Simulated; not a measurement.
# Calculated records

ZrB2 (P6/mmm): phonon-mediated transition temperature. The structure is hexagonal, space group P6/mmm (No. 191). Conventional cell: a = 3.172 Å, b = 3.172 Å, c = 3.542 Å, α = 90.00°, β = 90.00°, γ = 120.00°. Nearest to Zr lie 12 B at 2.55 Å. B has 3 B at 1.83 Å and 6 Zr at 2.55 Å nearest. Farther neighbours are not listed. The calculation used DFT PBE, scalar-relativistic, plane waves, PAW, with cutoff 420 eV, 9×9×9 k-mesh, Methfessel-Paxton occupations, smearing width 0.2 eV, 18×18×12 scattering mesh, 3×3×3 q-mesh in one of its runs. The meshes are q 3×3×3, k 9×9×9, scattering 18×18×12. The coupling constant λ is 0.105 and the log mean phonon energy ħω_log is 44.1 meV. It took 9 runs, 8.8 min in all on 4 threads of Arm Neoverse V2, shared host (the runs of this entry). In the last run (PBE, q 3×3×3, k 9×9×9, scattering 18×18×12), with λ = 0.10 and ħω_log = 44.1 meV, Tc at μ* = 0.13 is under 1 mK by the formulas. In that run Allen and Dynes's formula gives no transition above 0.05 K at μ* = 0.10 or more. The program's warnings: phonon interpolation lacks quadrupole term. The resistivity is not converged: the component that moves most changes by 78 % between the two finest meshes at 300 K. By the run's own test λ is not converged in the fine mesh: it moves by 15 % between the two finest. The run's transport test calls it not converged in the mesh; ρ(300 K) moves by 78 % in the component that moves most. μ* is a typed number, phonons are harmonic, and spin fluctuations are left out; with λ this near or under μ*(1 + 0.62 λ), the formulas give Tc only to its order of magnitude, or none.

```xyz
3
Lattice="3.1716 0.0000 0.0000 -1.5858 2.7467 0.0000 0.0000 0.0000 3.5420" Properties=species:S:1:pos:R:3 pbc="T T T"
Zr    0.0000    0.0000    0.0000
B     0.0000    1.8311    1.7710
B     1.5858    0.9156    1.7710
```

[Logs are printed without paths, hosts, clocks, repeated set-up lines and the standing remarks that a program may print on its own settings, such as how far it seeks lower states.]

[Hosts, paths, dates, database ids (printed as entryN), source tags and the programs' standing remarks are cut or masked in the printed files.]
